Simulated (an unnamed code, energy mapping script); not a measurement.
# Spin model of EuCd2P2 from collinear orders, part 2 of 3

How strongly do the moments of EuCd2P2 couple under LDA+U (4.8 eV)? The plan is to run several orders and fit a Heisenberg model.

LDA with U = 4.8 eV on Eu f, ortho-atomic projectors, high accuracy preset, SCF threshold 1e-09 eV; plane waves, U on orthogonalised atomic orbitals unless named otherwise, collinear spin, no spin–orbit coupling.

So far. Step 3 (Run 1 (parallel; cell A, 10 atoms)): The run ends ferromagnetic. Step 4 (Order 2: compensated +−, cell A of 10 atoms): The run ends antiferromagnetic, 3.86 meV a magnetic atom above the parallel order of its cell (energies taken at zero occupation width, not the printed F).

## 5. Parallel start in cell B (10 atoms)

The parallel order again, as the reference for this cell.

This run holds the same structure in another cell (b 7.517 → 7.133 Å, c 8.349 → 7.517 Å, α 116.8 → 90.0°, β 105.1 → 90.0°).

input.yaml reads:

```yaml
crystal:
  lattice:
    - [-4.339728551, 0.0, 0.0]
    - [0.0, 0.0, -7.13261692]
    - [-1.0e-09, -7.516630342, 0.0]
  atoms:
    - { symbol: Eu, position: [0.5, 0.0, 0.5], spin: 7.0 }
    - { symbol: Eu, position: [0.0, 0.0, 0.0], spin: 7.0 }
    - { symbol: Cd, position: [0.0, 0.63840882, 0.333333334] }
    - { symbol: Cd, position: [0.499999999, 0.63840882, 0.833333334] }
    - { symbol: Cd, position: [0.500000001, 0.36159118, 0.166666666] }
    - { symbol: Cd, position: [0.0, 0.36159118, 0.666666666] }
    - { symbol: P, position: [0.0, 0.24702766, 0.333333334] }
    - { symbol: P, position: [0.499999999, 0.24702766, 0.833333334] }
    - { symbol: P, position: [0.500000001, 0.75297234, 0.166666666] }
    - { symbol: P, position: [0.0, 0.75297234, 0.666666666] }
magnetization:
  spin_polarized: true
kpoints:
  mp_grid: { grid: [7, 4, 4] }
hamiltonian:
  xc: lda
  hubbard:
    sites:
      - { species: Eu, l: f, u_eff: 4.8 }
      - { site: 0, l: f, u_eff: 4.8, starting_ns: [{ spin: up, occupation_matrix: eu1_major }, { spin: down, occupation_matrix: eu1_minor }] }
      - { site: 1, l: f, u_eff: 4.8, starting_ns: [{ spin: up, occupation_matrix: eu1_major }, { spin: down, occupation_matrix: eu1_minor }] }
    projectors: ortho-atomic
    occupation_matrices:
      eu1_major:
        matrix:
          - [0.994, 0.0, 0.0, 0.0, 0.0, 0.0, 0.002]
          - [0.0, 0.991, 0.0, 0.0, -0.003, 0.0, 0.0]
          - [0.0, 0.0, 0.991, -0.003, 0.0, 0.0, 0.0]
          - [0.0, 0.0, -0.003, 0.99, 0.0, 0.0, 0.0]
          - [0.0, -0.003, 0.0, 0.0, 0.99, 0.0, 0.0]
          - [0.0, 0.0, 0.0, 0.0, 0.0, 0.994, 0.0]
          - [0.002, 0.0, 0.0, 0.0, 0.0, 0.0, 0.989]
      eu1_minor:
        matrix:
          - [0.002, 0.0, 0.0, 0.0, 0.0, 0.0, -0.001]
          - [0.0, 0.001, 0.0, 0.0, 0.0, 0.0, 0.0]
          - [0.0, 0.0, 0.001, 0.0, 0.0, 0.0, 0.0]
          - [0.0, 0.0, 0.0, 0.003, 0.0, 0.0, 0.0]
          - [0.0, 0.0, 0.0, 0.0, 0.003, 0.0, 0.0]
          - [0.0, 0.0, 0.0, 0.0, 0.0, 0.001, 0.0]
          - [-0.001, 0.0, 0.0, 0.0, 0.0, 0.0, 0.002]
scf:
  occupations: { method: fermi_dirac, width: 0.1 }
  convergence: { dr2_threshold: 1.0e-09 }
output:
  eigenvalues: true
accuracy: high
```

Run with:

```sh
> dft run input.yaml --threads 4 --pin off --max-ram 8192MiB --backend cpu --events-out ev --progress --plain --runs-dir out
```

Numbers of over 12 decimals in the logs are rounded to 6 here.

Log:

```text
[...]
Crystal: 10 atoms, lattice volume = 232.667 Å³
Basis set: ecut = 420 eV, 4561 PW (Γ)
Bands: 89, of which v1, the nominal top of the filled ones, is band 67 counted from 1 (66 counted from 0)
Symmetry: 8 space group operations
[...]
k-points: 40 of 112
[...]
Starting moments: Σ|m| = 14 μB on 2 of 10 sites
[...]
k-point 0 ↑: bands = [... 63 lower, 9.3721, 9.3722, 9.3755, 9.3929, 9.3982, 9.4462, 9.4802, 9.5992, ... 18 higher]
  k-point 1 ↑: bands = [... 63 lower, 9.3788, 9.3817, 9.3836, 9.4012, 9.4299, 9.4685, 9.5417, 9.6263, ... 18 higher]
  k-point 2 ↑: bands = [... 63 lower, 9.3686, 9.3809, 9.3809, 9.4768, 9.4768, 9.4874, 9.4874, 9.8364, ... 18 higher]
  k-point 39 ↓: bands = [... 63 lower, 12.3949, 12.5242, 12.5242, 13.1876, 13.1876, 14.6754, 14.6754, 15.6805, ... 18 higher]
Occupation matrices written to <dir>
[key lines of the parts left out:]
SCF converged after 16 iterations
Magnetization: 13.9934 μB (73.9967 up, 60.0033 down)
Free energy (F): -52512.355245 eV
Fermi energy:    10.810691 eV
```

Run time: 55 s. Hardware: 4 threads of Arm Neoverse V1, shared host; peak memory 1.7 GiB; 3.3 min of CPU time.

The run ends ferromagnetic. For each magnetic atom its energy differs from the parallel run of the first cell by 0.94 meV, an error that one common reference would have brought in.

## 6. Run 4 (compensated +−; cell B, 10 atoms)

This order reverses 4 of the 6 neighbours at 4.34 Å and 0 of the 2 neighbours at 7.13 Å, counted for an average magnetic atom.

input.yaml: that of step 5 with these lines changed.

```diff
@@ -7,3 +7,3 @@
     - { symbol: Eu, position: [0.5, 0.0, 0.5], spin: 7.0 }
-    - { symbol: Eu, position: [0.0, 0.0, 0.0], spin: 7.0 }
+    - { symbol: Eu, position: [0.0, 0.0, 0.0], spin: -7.0 }
     - { symbol: Cd, position: [0.0, 0.63840882, 0.333333334] }
@@ -26,3 +26,3 @@
       - { site: 0, l: f, u_eff: 4.8, starting_ns: [{ spin: up, occupation_matrix: eu1_major }, { spin: down, occupation_matrix: eu1_minor }] }
-      - { site: 1, l: f, u_eff: 4.8, starting_ns: [{ spin: up, occupation_matrix: eu1_major }, { spin: down, occupation_matrix: eu1_minor }] }
+      - { site: 1, l: f, u_eff: 4.8, starting_ns: [{ spin: up, occupation_matrix: eu1_minor }, { spin: down, occupation_matrix: eu1_major }] }
     projectors: ortho-atomic
```

Log:

```text
[...]
Crystal: 10 atoms, lattice volume = 232.667 Å³
Basis set: ecut = 420 eV, 4561 PW (Γ)
Bands: 89, of which v1, the nominal top of the filled ones, is band 67 counted from 1 (66 counted from 0)
Symmetry: 4 space group operations
[...]
k-points: 40 of 112
[...]
Starting moments: Σ|m| = 14 μB on 2 of 10 sites
[...]
k-point 1 ↑: bands = [... 63 lower, 9.5181, 9.6735, 10.2102, 10.3093, 11.4259, 11.5526, 11.8504, 12.7296, ... 18 higher]
  k-point 2 ↑: bands = [... 63 lower, 9.4980, 9.5135, 9.8782, 9.9063, 11.6692, 11.9242, 12.2064, 12.3322, ... 18 higher]
  k-point 39 ↓: bands = [... 63 lower, 9.7023, 9.7166, 9.8056, 9.8431, 11.5486, 11.5584, 12.3042, 12.3887, ... 18 higher]
Occupation matrices written to <dir>
[key lines of the parts left out:]
SCF converged after 16 iterations
Magnetization: 0.0000 μB (67.0000 up, 67.0000 down)
Free energy (F): -52512.346931 eV
Fermi energy:    10.765218 eV
```

Wall time 28 s (4 threads); peak memory 1.7 GiB; 1.8 min of CPU time.

The run ends antiferromagnetic, 3.81 meV a magnetic atom above the parallel order of its cell (energies taken at zero occupation width, not the printed F).

## 7. Parallel start in cell C (10 atoms)

The parallel order again, as the reference for this cell.

This run holds the same structure in another cell (b 7.133 → 4.340 Å, c 7.517 → 14.265 Å, γ 90.0 → 120.0°).

input.yaml reads:

```yaml
crystal:
  lattice:
    - [4.339728551, 0.0, 0.0]
    - [-2.169864275, 3.758315171, 0.0]
    - [0.0, 0.0, 14.26523384]
  atoms:
    - { symbol: Eu, position: [0.0, 0.0, 0.0], spin: 7.0 }
    - { symbol: Eu, position: [0.0, 0.0, 0.5], spin: 7.0 }
    - { symbol: Cd, position: [0.666666667, 0.333333333, 0.18079559] }
    - { symbol: Cd, position: [0.666666667, 0.333333333, 0.68079559] }
    - { symbol: Cd, position: [0.333333333, 0.666666667, 0.31920441] }
    - { symbol: Cd, position: [0.333333333, 0.666666667, 0.81920441] }
    - { symbol: P, position: [0.666666667, 0.333333333, 0.37648617] }
    - { symbol: P, position: [0.666666667, 0.333333333, 0.87648617] }
    - { symbol: P, position: [0.333333333, 0.666666667, 0.12351383] }
    - { symbol: P, position: [0.333333333, 0.666666667, 0.62351383] }
magnetization:
  spin_polarized: true
kpoints:
  mp_grid: { grid: [8, 8, 2] }
hamiltonian:
  xc: lda
  hubbard:
    sites:
      - { species: Eu, l: f, u_eff: 4.8 }
      - { site: 0, l: f, u_eff: 4.8, starting_ns: [{ spin: up, occupation_matrix: eu1_major }, { spin: down, occupation_matrix: eu1_minor }] }
      - { site: 1, l: f, u_eff: 4.8, starting_ns: [{ spin: up, occupation_matrix: eu1_major }, { spin: down, occupation_matrix: eu1_minor }] }
    projectors: ortho-atomic
    occupation_matrices:
      eu1_major:
        matrix:
          - [0.994, 0.0, 0.0, 0.0, 0.0, 0.0, 0.002]
          - [0.0, 0.991, 0.0, 0.0, -0.003, 0.0, 0.0]
          - [0.0, 0.0, 0.991, -0.003, 0.0, 0.0, 0.0]
          - [0.0, 0.0, -0.003, 0.99, 0.0, 0.0, 0.0]
          - [0.0, -0.003, 0.0, 0.0, 0.99, 0.0, 0.0]
          - [0.0, 0.0, 0.0, 0.0, 0.0, 0.994, 0.0]
          - [0.002, 0.0, 0.0, 0.0, 0.0, 0.0, 0.989]
      eu1_minor:
        matrix:
          - [0.002, 0.0, 0.0, 0.0, 0.0, 0.0, -0.001]
          - [0.0, 0.001, 0.0, 0.0, 0.0, 0.0, 0.0]
          - [0.0, 0.0, 0.001, 0.0, 0.0, 0.0, 0.0]
          - [0.0, 0.0, 0.0, 0.003, 0.0, 0.0, 0.0]
          - [0.0, 0.0, 0.0, 0.0, 0.003, 0.0, 0.0]
          - [0.0, 0.0, 0.0, 0.0, 0.0, 0.001, 0.0]
          - [-0.001, 0.0, 0.0, 0.0, 0.0, 0.0, 0.002]
scf:
  occupations: { method: fermi_dirac, width: 0.1 }
  convergence: { dr2_threshold: 1.0e-09 }
output:
  eigenvalues: true
accuracy: high
```

Log:

```text
[...]
Crystal: 10 atoms, lattice volume = 232.667 Å³
Basis set: ecut = 420 eV, 4565 PW (Γ)
Bands: 89, of which v1, the nominal top of the filled ones, is band 67 counted from 1 (66 counted from 0)
Symmetry: 24 space group operations
[...]
k-points: 20 of 128
[...]
Starting moments: Σ|m| = 14 μB on 2 of 10 sites
[...]
k-point 0 ↑: bands = [... 63 lower, 9.3726, 9.3733, 9.3733, 9.4464, 9.4464, 9.5007, 10.2097, 10.2097, ... 18 higher]
  k-point 1 ↑: bands = [... 63 lower, 9.3735, 9.3735, 9.3735, 9.4464, 9.4464, 9.7847, 9.7847, 10.4468, ... 18 higher]
  k-point 2 ↑: bands = [... 63 lower, 9.3820, 9.3842, 9.3994, 9.4688, 9.4974, 9.5387, 9.6591, 9.7809, ... 18 higher]
  k-point 19 ↓: bands = [... 63 lower, 13.0951, 13.7656, 13.7656, 14.0204, 14.0204, 14.5034, 14.5034, 15.2654, ... 18 higher]
Occupation matrices written to <dir>
[key lines of the parts left out:]
SCF converged after 15 iterations
Magnetization: 13.9943 μB (73.9972 up, 60.0028 down)
Free energy (F): -52512.354656 eV
Fermi energy:    10.806715 eV
```

It took 23 s on 4 threads; peak memory 1.2 GiB; 88 s of CPU time.

The run ends ferromagnetic. For each magnetic atom its energy differs from the parallel run of the first cell by 1.13 meV, an error that one common reference would have brought in.

## 8. Order 6: compensated +−, cell C of 10 atoms

This order reverses 0 of the 6 neighbours at 4.34 Å and 2 of the 2 neighbours at 7.13 Å, counted for an average magnetic atom.

input.yaml: that of step 7 with these lines changed.

```diff
@@ -7,3 +7,3 @@
     - { symbol: Eu, position: [0.0, 0.0, 0.0], spin: 7.0 }
-    - { symbol: Eu, position: [0.0, 0.0, 0.5], spin: 7.0 }
+    - { symbol: Eu, position: [0.0, 0.0, 0.5], spin: -7.0 }
     - { symbol: Cd, position: [0.666666667, 0.333333333, 0.18079559] }
@@ -26,3 +26,3 @@
       - { site: 0, l: f, u_eff: 4.8, starting_ns: [{ spin: up, occupation_matrix: eu1_major }, { spin: down, occupation_matrix: eu1_minor }] }
-      - { site: 1, l: f, u_eff: 4.8, starting_ns: [{ spin: up, occupation_matrix: eu1_major }, { spin: down, occupation_matrix: eu1_minor }] }
+      - { site: 1, l: f, u_eff: 4.8, starting_ns: [{ spin: up, occupation_matrix: eu1_minor }, { spin: down, occupation_matrix: eu1_major }] }
     projectors: ortho-atomic
```

Log:

```text
[...]
Crystal: 10 atoms, lattice volume = 232.667 Å³
Basis set: ecut = 420 eV, 4565 PW (Γ)
Bands: 89, of which v1, the nominal top of the filled ones, is band 67 counted from 1 (66 counted from 0)
Symmetry: 12 space group operations
[...]
k-points: 20 of 128
[...]
Starting moments: Σ|m| = 14 μB on 2 of 10 sites
[...]
k-point 1 ↑: bands = [... 63 lower, 10.0243, 10.0243, 10.4561, 10.4561, 11.0059, 11.1250, 11.8734, 11.8809, ... 18 higher]
  k-point 2 ↑: bands = [... 63 lower, 9.7102, 9.7349, 10.2456, 10.3007, 11.5367, 11.7424, 11.8565, 12.4026, ... 18 higher]
  k-point 19 ↓: bands = [... 63 lower, 9.4050, 9.4382, 9.4475, 9.5071, 12.4826, 12.5523, 12.9891, 13.0150, ... 18 higher]
Occupation matrices written to <dir>
[key lines of the parts left out:]
SCF converged after 17 iterations
Magnetization: 0.0000 μB (67.0000 up, 67.0000 down)
Free energy (F): -52512.353366 eV
Fermi energy:    10.779868 eV
```

Run time: 14 s. Hardware: 4 threads; peak memory 1.2 GiB.

The run ends antiferromagnetic, 0.51 meV a magnetic atom above the parallel order of its cell (energies taken at zero occupation width, not the printed F).

## 9. Run 7 (parallel; cell D, 15 atoms)

The parallel order again, as the reference for this cell.

input.yaml reads:

```yaml
crystal:
  lattice:
    - [-4.339728551, 0.0, 0.0]
    - [2.169864275, -3.758315171, -7.13261692]
    - [-1.0e-09, -7.516630342, 7.13261692]
  atoms:
    - { symbol: Eu, position: [0.333333333, 0.666666667, 0.666666667], spin: 7.0 }
    - { symbol: Eu, position: [0.666666667, 0.333333333, 0.333333333], spin: 7.0 }
    - { symbol: Eu, position: [0.0, 0.0, 0.0], spin: 7.0 }
    - { symbol: Cd, position: [0.657247384, 0.314494769, 0.676085949] }
    - { symbol: Cd, position: [0.990580717, 0.981161436, 0.342752616] }
    - { symbol: Cd, position: [0.323914051, 0.647828102, 0.009419282] }
    - { symbol: Cd, position: [0.009419283, 0.018838564, 0.657247384] }
    - { symbol: Cd, position: [0.342752616, 0.685505231, 0.323914051] }
    - { symbol: Cd, position: [0.676085949, 0.352171898, 0.990580718] }
    - { symbol: P, position: [0.526786997, 0.053573996, 0.806546336] }
    - { symbol: P, position: [0.860120331, 0.720240662, 0.473213002] }
    - { symbol: P, position: [0.193453664, 0.386907329, 0.139879669] }
    - { symbol: P, position: [0.139879669, 0.279759338, 0.526786998] }
    - { symbol: P, position: [0.473213003, 0.946426004, 0.193453664] }
    - { symbol: P, position: [0.806546336, 0.613092671, 0.860120331] }
magnetization:
  spin_polarized: true
kpoints:
  mp_grid: { grid: [7, 7, 3] }
hamiltonian:
  xc: lda
  hubbard:
    sites:
      - { species: Eu, l: f, u_eff: 4.8 }
      - { site: 0, l: f, u_eff: 4.8, starting_ns: [{ spin: up, occupation_matrix: eu1_major }, { spin: down, occupation_matrix: eu1_minor }] }
      - { site: 1, l: f, u_eff: 4.8, starting_ns: [{ spin: up, occupation_matrix: eu1_major }, { spin: down, occupation_matrix: eu1_minor }] }
      - { site: 2, l: f, u_eff: 4.8, starting_ns: [{ spin: up, occupation_matrix: eu1_major }, { spin: down, occupation_matrix: eu1_minor }] }
    projectors: ortho-atomic
    occupation_matrices:
      eu1_major:
        matrix:
          - [0.994, 0.0, 0.0, 0.0, 0.0, 0.0, 0.002]
          - [0.0, 0.991, 0.0, 0.0, -0.003, 0.0, 0.0]
          - [0.0, 0.0, 0.991, -0.003, 0.0, 0.0, 0.0]
          - [0.0, 0.0, -0.003, 0.99, 0.0, 0.0, 0.0]
          - [0.0, -0.003, 0.0, 0.0, 0.99, 0.0, 0.0]
          - [0.0, 0.0, 0.0, 0.0, 0.0, 0.994, 0.0]
          - [0.002, 0.0, 0.0, 0.0, 0.0, 0.0, 0.989]
      eu1_minor:
        matrix:
          - [0.002, 0.0, 0.0, 0.0, 0.0, 0.0, -0.001]
          - [0.0, 0.001, 0.0, 0.0, 0.0, 0.0, 0.0]
          - [0.0, 0.0, 0.001, 0.0, 0.0, 0.0, 0.0]
          - [0.0, 0.0, 0.0, 0.003, 0.0, 0.0, 0.0]
          - [0.0, 0.0, 0.0, 0.0, 0.003, 0.0, 0.0]
          - [0.0, 0.0, 0.0, 0.0, 0.0, 0.001, 0.0]
          - [-0.001, 0.0, 0.0, 0.0, 0.0, 0.0, 0.002]
scf:
  occupations: { method: fermi_dirac, width: 0.1 }
  convergence: { dr2_threshold: 1.0e-09 }
output:
  eigenvalues: true
accuracy: high
```

Log:

```text
[...]
Crystal: 15 atoms, lattice volume = 349.000 Å³
Basis set: ecut = 420 eV, 6811 PW (Γ)
Bands: 134, of which v1, the nominal top of the filled ones, is band 101 counted from 1 (100 counted from 0)
Symmetry: 12 space group operations
[...]
k-points: 44 of 147
[...]
Starting moments: Σ|m| = 21 μB on 3 of 15 sites
[...]
k-point 0 ↑: bands = [... 97 lower, 9.4224, 9.4224, 9.4233, 9.4233, 9.4459, 9.4459, 9.4479, 9.5084, ... 29 higher]
  k-point 1 ↑: bands = [... 97 lower, 9.3949, 9.3975, 9.3992, 9.4201, 9.4714, 9.5326, 9.5387, 9.6896, ... 29 higher]
  k-point 2 ↑: bands = [... 97 lower, 9.4017, 9.4095, 9.4232, 9.4244, 9.4409, 9.4514, 9.4810, 9.4814, ... 29 higher]
  k-point 43 ↓: bands = [... 97 lower, 13.3975, 13.5019, 13.8896, 14.1801, 14.2339, 14.4225, 14.5600, 14.7777, ... 29 higher]
Occupation matrices written to <dir>
[key lines of the parts left out:]
SCF converged after 18 iterations
Magnetization: 20.9938 μB (110.9969 up, 90.0031 down)
Free energy (F): -78768.535870 eV
Fermi energy:    10.831973 eV
```

Run time: 2.6 min. Hardware: 4 threads; peak memory 3.5 GiB.

The run ends ferromagnetic. For each magnetic atom its energy differs from the parallel run of the first cell by -0.49 meV, an error that one common reference would have brought in.

(Part 2 of 3 ends here.)

[Logs and program files are shortened in this print: banners, set-up blocks, solver, clock and traceback lines can be left out without a mark of their own.]

[Logs are printed without paths, hosts, clocks, repeated set-up lines and the standing remarks that a program may print on its own settings, such as how far it seeks lower states.]

[Hosts, paths, dates, database ids (printed as entryN), source tags and the programs' standing remarks are cut or masked in the printed files.]

[Where a cell is said to come from a database of computed structures, the database is the Materials Project.]
